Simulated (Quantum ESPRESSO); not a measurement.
# MgO (Periclase): functionals and potentials for phonons, part 3 of 4

How much do the vibrations of MgO (Periclase) move from one level of theory to another?

Quantum ESPRESSO 7.5; DFT LDA, scalar-relativistic, plane waves, PseudoDojo norm-conserving pseudopotentials.

So far, mean static dielectric tensor (ions relaxed, fixed cell): step 6 (zone-centre analysis) 9.75.

The database entry behind the starting cell differs from later determinations by our own check (about 0.1 % long), so it need not match the best structure at ambient conditions.

### Step 9. Self-consistent run for the response, PBE, PseudoDojo NC

Level of this step: DFT PBE, scalar-relativistic, plane waves, PseudoDojo norm-conserving pseudopotentials (Quantum ESPRESSO).

File scf.in:

```
&control
   calculation = 'scf'
   prefix = 'x'
   outdir = './tmp'
   pseudo_dir = './pseudo'
   tprnfor = .true.
   tstress = .true.
/
&system
   ibrav = 0
   nat = 2
   ntyp = 2
   ecutwfc = 84.0
   occupations = 'fixed'
   nbnd = 10
/
&electrons
   conv_thr = 1.0d-12
   mixing_beta = 0.7
   electron_maxstep = 100
/
ATOMIC_SPECIES
 Mg     24.3050  Mg.upf
 O      15.9990  O.upf
CELL_PARAMETERS angstrom
     0.000000000    2.126430554    2.126430554
     2.126430554    0.000000000    2.126430554
     2.126430554    2.126430554    0.000000000
ATOMIC_POSITIONS crystal
 Mg     0.000000000   0.000000000   0.000000000
 O      0.500000000   0.500000000   0.500000000
K_POINTS automatic
 8 8 8 0 0 0
```

Started as:

```bash
$ OMP_NUM_THREADS=1 mpirun -n 4 pw.x -nk 4 -in scf.in > scf.out
```

Output:

```text
[banners, grids, parts of the stress and lines that vanish by symmetry left out]
[banner, memory and clock lines left out]
Program PWSCF v.7.5

[...]
kinetic-energy cutoff     =      84.0000  Ry
     charge density cutoff     =     336.0000  Ry
     scf convergence threshold =      1.0E-12
[...]
Exchange-correlation= PBE
                           (   1   4   3   4   0   0   0)
[...]
48 Sym. Ops., with inversion, found
[...]
number of k points=    29
[...]
End of self-consistent calculation
[...]
highest occupied, lowest unoccupied level (ev):     7.7040   12.1934
!    total energy              =    -152.10260783 Ry
[...]
convergence has been achieved in  14 iterations
[...]
atom    1 type  1   force =     0.00000000    0.00000000   -0.00000000
     atom    2 type  2   force =    -0.00000000   -0.00000000    0.00000000
     Total force =     0.000000     Total SCF correction =     0.000000
[...]
total   stress  (Ry/bohr**3)                   (kbar)     P=       -0.44
[...]
XML data file, charge density, pseudopotentials, collected wavefunctions
```

Wall time 4.4 s (4 MPI ranks of Arm Neoverse V1, shared host); 17 s of CPU time.

Numbers from this step:

| Quantity | Value |
| --- | --- |
| pressure | -0.04400 GPa |

### Step 10. Linear response at Γ, PBE, PseudoDojo NC

It starts from a fresh copy of the ground state of step 9.

File ph.in:

```
phonons
&inputph
   prefix = 'x'
   outdir = './tmp'
   fildyn = 'g.dyn'
   tr2_ph = 1.0d-18
   epsil = .true.
/
0.000000000000 0.000000000000 0.000000000000
```

Started as:

```bash
$ OMP_NUM_THREADS=1 mpirun -n 4 ph.x -nk 4 -in ph.in > ph.out
```

Output:

```text
[banners, grids, parts of the stress and lines that vanish by symmetry left out]
[banner, memory and clock lines left out]
Program PHONON v.7.5

[...]
Exchange-correlation= PBE
                           (   1   4   3   4   0   0   0)
[...]
kinetic-energy cut-off    =      84.0000  Ry
     charge density cut-off    =     336.0000  Ry
     convergence threshold     =      1.0E-18
[...]
Exchange-correlation= PBE
                           (   1   4   3   4   0   0   0)
[...]
q = (   0.0000000   0.0000000   0.0000000 )
     49 Sym.Ops. (with q -> -q+G )
     G cutoff =  274.8588  (  13539 G-vectors)     FFT grid: ( 36, 36, 36)
     number of k points=    29
[...]
Mode symmetry, O_h (m-3m)  point group:
[...]
Dielectric constant
[...]
End of electric fields calculation
          Dielectric constant in cartesian axis
          (       3.228533172       0.000000000      -0.000000000 )
[...]
Ey  (       -0.00000        2.00151       -0.00000 )
      Ez  (       -0.00000       -0.00000        2.00151 )
           atom    2  O     Mean Z*:       -2.00087
      Ex  (       -2.00087       -0.00000       -0.00000 )
      Ey  (       -0.00000       -2.00087       -0.00000 )
      Ez  (       -0.00000       -0.00000       -2.00087 )
          Effective charges Sum: Mean:        0.00064
[...]
Effective charges (d Force / dE) in cartesian axis with asr applied:
           atom    1  Mg    Mean Z*:        2.00119
[...]
atom    2  O     Mean Z*:       -2.00119
[...]
q = (    0.000000000   0.000000000   0.000000000 )
[...]
freq (    1) =       1.759274 [THz] =      58.683071 [cm-1]
     freq (    2) =       1.759274 [THz] =      58.683071 [cm-1]
     freq (    3) =       1.759274 [THz] =      58.683071 [cm-1]
     freq (    4) =      11.083362 [THz] =     369.701168 [cm-1]
     freq (    5) =      11.083362 [THz] =     369.701168 [cm-1]
     freq (    6) =      11.083362 [THz] =     369.701168 [cm-1]
[...]
Mode symmetry, O_h (m-3m)  point group:
     freq (   1-   3) =         58.7  [cm-1]   --> T_1u G_15  G_4- I
     freq (   4-   6) =        369.7  [cm-1]   --> T_1u G_15  G_4- I
```

Run time: 62 s. Hardware: 4 MPI ranks.

This step gave:

```yaml
miss_of_the_charge_sum_rule: 6.40e-4 e
largest_acoustic_frequency_at_the_zone_centre_before_the_sum_rule: 58.68 cm⁻¹
highest_optical_zone_centre_mode_no_lo_to_term: 369.7 cm⁻¹
lowest_optical_zone_centre_mode: 369.7 cm⁻¹
mean_high_frequency_dielectric_constant: 3.228
largest_born_charge_in_size_third_of_the_trace: 2.002 e
```

Born charge (rows field, columns displacement), before the sum rule (e), principal values of the symmetric part by kind of site:

| atom | atoms with these values | low | middle | high | mean |
| --- | --- | --- | --- | --- | --- |
| Mg1 | 1 | 2.00 | 2.00 | 2.00 | 2.00 |
| O2 | 1 | -2.00 | -2.00 | -2.00 | -2.00 |

In full for O2:

```
-2.00  0.00  0.00
 0.00 -2.00  0.00
 0.00  0.00 -2.00
```

The acoustic modes at Γ come out as far as 58.7 cm⁻¹ from zero, where they should vanish, a sizeable error of basis and grid; the Born charges miss their sum rule by 6.4e-4 e, which is good.

### Step 11. Modes with the sum rule, PBE, PseudoDojo NC

File dynmat.in:

```
&input
   fildyn = 'g.dyn'
   asr = 'simple'
   fileig = 'dynmat.eig'
   lperm = .true.
/
```

Started as:

```bash
$ dynmat.x -in dynmat.in > dynmat.out
```

Output:

```text
[banners, grids, parts of the stress and lines that vanish by symmetry left out]
[banner, memory and clock lines left out]
Program DYNMAT v.7.5

     Reading Dynamical Matrix from file g.dyn
     ...Force constants read
     ...epsilon and Z* read
     A direction for q was not specified:TO-LO splitting will be absent

     Polarizability (A^3 units)
     multiply by 0.573775 for Clausius-Mossotti correction
         3.410302    0.000000   -0.000000
         0.000000    3.410302    0.000000
[...]
IR activities are in (D/A)^2/amu units

# mode   [cm-1]    [THz]      IR
    1      0.00    0.0000    0.0000
    2      0.00    0.0000    0.0000
    3      0.00    0.0000    0.0000
    4    366.39   10.9842    9.5764
    5    366.39   10.9842    9.5764
    6    366.39   10.9842    9.5764

Electronic dielectric permittivity tensor (relative, adimensional)
[...]
... with zone-center polar mode contributions
[...]
0.000000   11.140357   -0.000000
         0.000000   -0.000000   11.140357
```

Elapsed: 0.46 s, on 1 thread.

Numbers from this step:

```
highest optical zone-centre mode (no LO-TO term) : 366.4 cm⁻¹
lowest optical zone-centre mode                  : 366.4 cm⁻¹
mean static dielectric constant                  : 11.14
```

Unit eigenvectors of the mass-weighted matrix after the sum rule; no LO-TO term. Modes at Γ, with each element's share of the kinetic energy:

| mode | frequency (cm⁻¹) | symmetry | Mg % | O % |
| --- | --- | --- | --- | --- |
| 1 | 0.0 | acoustic | 60 | 40 |
| 2 | 0.0 | acoustic | 60 | 40 |
| 3 | 0.0 | acoustic | 60 | 40 |
| 4 | 366.4 | T1u | 40 | 60 |
| 5 | 366.4 | T1u | 40 | 60 |
| 6 | 366.4 | T1u | 40 | 60 |

With PBE and PseudoDojo NC the highest optical mode lies at 366 cm⁻¹, -10.5 % from the first level, in a cell 6.8 % larger.

### Step 12. Check by a frozen phonon, PBE, PseudoDojo NC

The atoms are moved along one mode, by 0.015 Å at most in any Cartesian component, and the restoring forces give its frequency without the response code: a check of the response kernel of this functional.

File frozen.in:

```
&control
   calculation = 'scf'
   prefix = 'x'
   outdir = './tmp'
   pseudo_dir = './pseudo'
   tprnfor = .true.
/
&system
   ibrav = 0
   nat = 2
   ntyp = 2
   ecutwfc = 84.0
   occupations = 'fixed'
   nbnd = 10
/
&electrons
   conv_thr = 1.0d-11
   mixing_beta = 0.7
   electron_maxstep = 100
/
ATOMIC_SPECIES
 Mg     24.3050  Mg.upf
 O      15.9990  O.upf
CELL_PARAMETERS angstrom
     0.000000000    2.126430554    2.126430554
     2.126430554    0.000000000    2.126430554
     2.126430554    2.126430554    0.000000000
ATOMIC_POSITIONS crystal
 Mg    -0.003310547  -0.001332755   0.001266721
 O      0.505029266   0.502024808   0.498075440
K_POINTS automatic
 8 8 8 0 0 0
```

Started as:

```bash
$ OMP_NUM_THREADS=1 mpirun -n 4 pw.x -nk 4 -in frozen.in > frozen.out
```

Output:

```text
[banner, memory and clock lines left out]
Program PWSCF v.7.5

     G-vector sticks info

     bravais-lattice index     =            0
     lattice parameter (alat)  =       5.6828  a.u.
     unit-cell volume          =     129.7718 (a.u.)^3
     number of atoms/cell      =            2
     number of atomic types    =            2
     number of electrons       =        16.00
     number of Kohn-Sham states=           10
     kinetic-energy cutoff     =      84.0000  Ry
     charge density cutoff     =     336.0000  Ry
     scf convergence threshold =      1.0E-11
     mixing beta               =       0.7000
     number of iterations used =            8  plain     mixing
     Exchange-correlation= PBE
                           (   1   4   3   4   0   0   0)

     celldm(1)=   5.682835  celldm(2)=   0.000000  celldm(3)=   0.000000
     celldm(4)=   0.000000  celldm(5)=   0.000000  celldm(6)=   0.000000

     crystal axes: (cart. coord. in units of alat)
               a(1) = (   0.000000   0.707107   0.707107 )
               a(2) = (   0.707107   0.000000   0.707107 )
               a(3) = (   0.707107   0.707107   0.000000 )

     reciprocal axes: (cart. coord. in units 2 pi/alat)
               b(1) = ( -0.707107  0.707107  0.707107 )
               b(2) = (  0.707107 -0.707107  0.707107 )
               b(3) = (  0.707107  0.707107 -0.707107 )

     PseudoPot. # 1 for Mg read from file:
     ./pseudo/Mg.upf
     Pseudo is Norm-conserving, Zval = 10.0
     Using radial grid of 1510 points,  4 beta functions with:
                l(1) =   0
                l(2) =   0
                l(3) =   1
                l(4) =   1

     PseudoPot. # 2 for O  read from file:
     ./pseudo/O.upf
     Pseudo is Norm-conserving + core correction, Zval =  6.0
     Using radial grid of  936 points,  5 beta functions with:
                l(1) =   0
                l(2) =   0
                l(3) =   1
                l(4) =   1
                l(5) =   2

     atomic species   valence    mass     pseudopotential
     Mg               10.00    24.30500     Mg( 1.00)
     O                 6.00    15.99900     O ( 1.00)

     No symmetry found

   Cartesian axes

     site n.     atom                  positions (alat units)
         1        Mg     tau(   1) = (  -0.0000467  -0.0014452  -0.0032833  )
         2        O      tau(   2) = (   0.7071777   0.7093021   0.7120948  )

     number of k points=   260

     Number of k-points >= 100: set verbosity='high' to print them.

     Dense  grid:    13539 G-vectors     FFT dimensions: (  36,  36,  36)

     Initial potential from superposition of free atoms

     starting charge      15.9992, renormalised to      16.0000
     Starting wfcs are    9 randomized atomic wfcs +    1 random wfcs

     per-process dynamical memory:    29.2 Mb

     Self-consistent Calculation

     iteration #  1     ecut=    84.00 Ry     beta= 0.70
     Davidson diagonalization with overlap
     ethr =  1.00E-02,  avg # of iterations =  3.9

     total energy              =    -151.93124905 Ry
     estimated scf accuracy    <       0.39472537 Ry

     iteration #  2     ecut=    84.00 Ry     beta= 0.70
     Davidson diagonalization with overlap
     ethr =  2.47E-03,  avg # of iterations =  2.3

     total energy              =    -152.03725023 Ry
     estimated scf accuracy    <       0.35030933 Ry

     iteration #  3     ecut=    84.00 Ry     beta= 0.70
     Davidson diagonalization with overlap
     ethr =  2.19E-03,  avg # of iterations =  2.1

     total energy              =    -152.10218966 Ry
     estimated scf accuracy    <       0.00155720 Ry

     iteration #  4     ecut=    84.00 Ry     beta= 0.70
     Davidson diagonalization with overlap
     ethr =  9.73E-06,  avg # of iterations =  3.0

     total energy              =    -152.10241693 Ry
     estimated scf accuracy    <       0.00049007 Ry

     iteration #  5     ecut=    84.00 Ry     beta= 0.70
     Davidson diagonalization with overlap
     ethr =  3.06E-06,  avg # of iterations =  2.2

     total energy              =    -152.10247190 Ry
     estimated scf accuracy    <       0.00001123 Ry

     iteration #  6     ecut=    84.00 Ry     beta= 0.70
     Davidson diagonalization with overlap
     ethr =  7.02E-08,  avg # of iterations =  2.0

     total energy              =    -152.10247619 Ry
     estimated scf accuracy    <       0.00000195 Ry

     iteration #  7     ecut=    84.00 Ry     beta= 0.70
     Davidson diagonalization with overlap
     ethr =  1.22E-08,  avg # of iterations =  1.1

     total energy              =    -152.10247609 Ry
     estimated scf accuracy    <       0.00000047 Ry

     iteration #  8     ecut=    84.00 Ry     beta= 0.70
     Davidson diagonalization with overlap
     ethr =  2.95E-09,  avg # of iterations =  2.0

     total energy              =    -152.10247617 Ry
     estimated scf accuracy    <          3.2E-09 Ry

     iteration #  9     ecut=    84.00 Ry     beta= 0.70
     Davidson diagonalization with overlap
     ethr =  1.99E-11,  avg # of iterations =  2.1

     total energy              =    -152.10247617 Ry
     estimated scf accuracy    <          2.7E-10 Ry

     iteration # 10     ecut=    84.00 Ry     beta= 0.70
     Davidson diagonalization with overlap
     ethr =  1.68E-12,  avg # of iterations =  2.0

     End of self-consistent calculation

     Number of k-points >= 100: set verbosity='high' to print the bands.

     highest occupied, lowest unoccupied level (ev):     7.7034   12.1926

!    total energy              =    -152.10247617 Ry
     estimated scf accuracy    <          4.7E-12 Ry

     The total energy is the sum of the following terms:
     one-electron contribution =     -75.77374116 Ry
     hartree contribution      =      41.98968122 Ry
     xc contribution           =     -24.46595036 Ry
     ewald contribution        =     -93.85246586 Ry

     convergence has been achieved in  10 iterations

     Forces acting on atoms (cartesian axes, Ry/au):

     atom    1 type  1   force =     0.00006654    0.00206317    0.00471615
     atom    2 type  2   force =    -0.00006654   -0.00206317   -0.00471615

     Total force =     0.007281     Total SCF correction =     0.000000

     XML data file, charge density, pseudopotentials, collected wavefunctions
```

The job ended after 21 s (4 MPI ranks).

Numbers from this step:

```
frequency from the forces      : 370.5 cm⁻¹
frequency from linear response : 366.4 cm⁻¹
```

The forces give 370.5 cm⁻¹ against 366.4 cm⁻¹ from linear response after the sum rule and 369.7 cm⁻¹ before it; forces and raw response share the error of the grid, so this doesn't settle which value is nearer the converged one.

### Step 13. Modes along a direction of q (0 0 1)

File dynmat.in:

```
&input
   fildyn = 'g.dyn'
   asr = 'simple'
   fileig = 'dynmat.eig'
   q(1) = 0.0
   q(2) = 0.0
   q(3) = 1.0
/
```

Started as:

```bash
$ dynmat.x -in dynmat.in > dynmat.out
```

Output:

```text
[banner, memory and clock lines left out]
Program DYNMAT v.7.5

     Reading Dynamical Matrix from file g.dyn
     ...Force constants read
     ...epsilon and Z* read

     Polarizability (A^3 units)
     multiply by 0.573775 for Clausius-Mossotti correction
         3.410302    0.000000   -0.000000
         0.000000    3.410302    0.000000
        -0.000000    0.000000    3.410302

     IR activities are in (D/A)^2/amu units

# mode   [cm-1]    [THz]      IR
    1     -0.00   -0.0000    0.0000
    2     -0.00   -0.0000    0.0000
    3      0.00    0.0000    0.0000
    4    366.39   10.9842    9.5764
    5    366.39   10.9842    9.5764
    6    680.61   20.4040    9.5764
```

It took 0.46 s on 1 thread.

Read from the output:

```
highest mode moved by the LO-TO term : 680.6 cm⁻¹
```

Zone-centre frequencies as printed; negative means imaginary. Modes:

| mode | frequency (cm⁻¹) |
| --- | --- |
| 1 | 0 |
| 2 | 0 |
| 3 | 0 |
| 4 | 366.4 |
| 5 | 366.4 |
| 6 | 680.6 |

The field moves one mode, from 366 to 681 cm⁻¹; the others stay.

### Step 14. Relaxing the cell and atoms, PBEsol, PseudoDojo NC

The potential files change with the level, under the same file names as before.

This step: DFT PBEsol, scalar-relativistic, plane waves, PseudoDojo norm-conserving pseudopotentials (Quantum ESPRESSO 7.5).

File relax.in:

```
&control
   calculation = 'vc-relax'
   prefix = 'x'
   outdir = './tmp'
   pseudo_dir = './pseudo'
   tprnfor = .true.
   tstress = .true.
   forc_conv_thr = 2.0d-05
   etot_conv_thr = 1.0d-07
   nstep = 40
/
&system
   ibrav = 0
   nat = 2
   ntyp = 2
   ecutwfc = 101
   occupations = 'fixed'
   nbnd = 10
/
&electrons
   conv_thr = 1.0d-11
   mixing_beta = 0.7
   electron_maxstep = 100
/
&ions
/
&cell
   press_conv_thr = 0.2
/
ATOMIC_SPECIES
 Mg     24.3050  Mg.upf
 O      15.9990  O.upf
CELL_PARAMETERS angstrom
     0.000000000    2.080161141    2.080161141
     2.080161141    0.000000000    2.080161141
     2.080161141    2.080161141    0.000000000
ATOMIC_POSITIONS crystal
 Mg     0.000000000   0.000000000   0.000000000
 O      0.500000000   0.500000000   0.500000000
K_POINTS automatic
 8 8 8 0 0 0
```

Started as:

```bash
$ OMP_NUM_THREADS=1 mpirun -n 4 pw.x -nk 4 -in relax.in > relax.out
```

Output:

```text
[banners, grids, parts of the stress and lines that vanish by symmetry left out]
[banner, memory and clock lines left out]
Program PWSCF v.7.5

[...]
kinetic-energy cutoff     =     101.0000  Ry
     charge density cutoff     =     404.0000  Ry
     scf convergence threshold =      1.0E-11
[...]
energy convergence thresh.=      1.0E-07
     force convergence thresh. =      2.0E-05
     press convergence thresh. =      2.0E-01
     Exchange-correlation= PBESOL
                           (   1   4  10   8   0   0   0)
[...]
48 Sym. Ops., with inversion, found
[...]
number of k points=    29
[...]
End of self-consistent calculation
[...]
highest occupied, lowest unoccupied level (ev):     8.4009   13.4339
!    total energy              =    -151.82321195 Ry
[...]
convergence has been achieved in  10 iterations
[...]
kinetic-energy cutoff     =     101.0000  Ry
     charge density cutoff     =     404.0000  Ry
     scf convergence threshold =      1.0E-13
[...]
press convergence thresh. =      2.0E-01
     Exchange-correlation= PBESOL
                           (   1   4  10   8   0   0   0)
[...]
48 Sym. Ops., with inversion, found
[...]
number of k points=    29
[...]
End of self-consistent calculation
[...]
highest occupied, lowest unoccupied level (ev):     7.9196   12.5710
!    total energy              =    -151.82423886 Ry
[...]
convergence has been achieved in  13 iterations
[...]
atom    1 type  1   force =     0.00000000    0.00000000   -0.00000000
     atom    2 type  2   force =    -0.00000000   -0.00000000    0.00000000
     Total force =     0.000000     Total SCF correction =     0.000000
[...]
total   stress  (Ry/bohr**3)                   (kbar)     P=        0.04
[...]
XML data file, charge density, pseudopotentials, collected wavefunctions
```

It took 15 s on 4 MPI ranks; 60 s of CPU time.

The steps of the relaxation:

| step | energy less that of the first step (eV) | largest force (eV/Å) | pressure (GPa) | volume (Å³) |
| --- | --- | --- | --- | --- |
| 1 | 0.0000 | 0.0000 | 6.55 | 18.00 |
| 2 | -0.0137 | 0.0000 | 0.83 | 18.61 |
| 3 | -0.0140 | 0.0000 | 0.05 | 18.70 |
| 4 | -0.0140 | 0.0000 | 0.00 | 18.71 |
| 5 | -0.0140 | 0.0000 | 0.00 | 18.71 |

| conventional cell, symmetrised | before | after | change |
| --- | --- | --- | --- |
| a (Å) | 4.160 | 4.214 | +1.3 % |
| b (Å) | 4.160 | 4.214 | +1.3 % |
| c (Å) | 4.160 | 4.214 | +1.3 % |
| volume (Å³/atom) | 9.00 | 9.35 | +3.9 % |

The relaxed structure:

```
Mg O
1.0
     0.00000    2.10698    2.10698
     2.10698    0.00000    2.10698
     2.10698    2.10698    0.00000
Mg O
1 1
Direct
  0.00000 0.00000 0.00000
  0.50000 0.50000 0.50000
```

This step gave:

| Quantity | Value |
| --- | --- |
| volume per atom | 9.354 Å³ |
| pressure | 0.004 GPa |
| gap on the k-mesh | 4.651 eV |

The volume changes by +3.9 % from the cell with which this run began.

[end of part 3 of 4]

[Host names and launcher messages were left out of these logs when they were recorded.]

[Logs are printed without paths, hosts, clocks, repeated set-up lines and the standing remarks that a program may print on its own settings, such as how far it seeks lower states.]

[Hosts, paths, dates, database ids (printed as entryN), source tags and the programs' standing remarks are cut or masked in the printed files.]
